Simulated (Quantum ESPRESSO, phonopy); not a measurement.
# BeS: free energy at 300 K against volume, fitted and tested on a withheld row

The database entry behind the starting cell differs from later determinations by our own check (0.1 to 0.3 % short, probably kX units), so it need not match the best structure at ambient conditions.

System: BeS, 1 Be and 1 S in the cell, space group F-43m. From the study “Grüneisen parameters and expansion of BeS (F-43m)”.

Method: DFT LDA, scalar-relativistic, plane waves, GBRV ultrasoft pseudopotentials (Quantum ESPRESSO 7.5). Settings shared by all rows: cutoff 45 Ry. The q-mesh is coarse, and the expansion can converge slowly with it.

Computed values, one withheld:

```csv
volume (Å³/atom),free energy at 300 K (meV/atom)
13.382,8.16
13.589,3.42
13.796,0.83
14.003,?
14.21,1.48
14.486,5.81
```

Choose a law, fit it, and give the withheld free energy at 300 K (volume = 14.003 Å³/atom).

**Law.** Energy against volume follows the Birch–Murnaghan form, which is a polynomial in the Eulerian strain: second order (which fixes B′ at 4), a parabola in t = (V/14.003)^(−2/3) − 1. In symbols, E = c0 + c1 t + c2 t², with free energy at 300 K in meV/atom.

**Fit.** Least squares on 5 rows gives c0 = 0.22958, c1 = -35.5859 and c2 = 9572.78.

```csv
volume (Å³/atom),t,computed,fit,computed − fit
13.382,0.030703,8.16,8.161,-0.001
13.589,0.020209,3.42,3.420,0.000
13.796,0.0099781,0.83,0.828,0.002
14.21,-0.0097352,1.48,1.483,-0.003
14.486,-0.022354,5.81,5.808,0.002
```

The slope vanishes at t = 0.001859, so the minimum lies at V = 14.003 × (1 + t)^(−3/2) = 13.96 Å³/atom. There B = V d²E/dV² = (4/9)(1 + t)² (d²E/dt²) / V = 98 GPa.

**Prediction.** At volume = 14.003 Å³/atom, t = 0, so the law predicts 0.230 meV/atom. The computed value is 0.23 meV/atom, within one unit of its last digit of the prediction. The row lies between fitted rows, so this is an interpolation. The miss is of the size of the rounding of the printed values.

Wall times in the study that this comes from, which may hold more runs than are used here (LDA, BeS, cutoff 45 Ry), on shared hosts:

| program | run | atoms | k-mesh | supercell | hardware | runs | wall time |
| --- | --- | --- | --- | --- | --- | --- | --- |
| Quantum ESPRESSO's pw.x | SCF | 2 | 6×6×6 | – | 8 MPI ranks of Arm Neoverse N1 | 1 | 2.1 s |
| Quantum ESPRESSO's pw.x | cell relaxation | 2 | 8×8×8 | – | 8 MPI ranks of Arm Neoverse N1 | 1 | 10 s |
| Quantum ESPRESSO's pw.x | SCF | 2 | 8×8×8 | – | 8 MPI ranks of Arm Neoverse N1 | 6 | 3 to 3.2 s each |
| Quantum ESPRESSO's ph.x | phonons by linear response | 2 | 8×8×8 | – | 8 MPI ranks of Arm Neoverse N1 | 6 | 35 to 37 s each |
| Quantum ESPRESSO's pw.x | SCF | 16 in the unit cell | 3×3×3 | 2×2×2 | 4 MPI ranks of Arm Neoverse N1 | 7 | 1.9 to 2.3 min each |

Each time is that of one step. Some steps read the files of earlier runs, which need not all be listed here.

[Logs are printed without paths, hosts, clocks, repeated set-up lines and the standing remarks that a program may print on its own settings, such as how far it seeks lower states.]

[Hosts, paths, dates, database ids (printed as entryN), source tags and the programs' standing remarks are cut or masked in the printed files.]

[A step with changed settings may run another functional than the one named; its input shows which.]
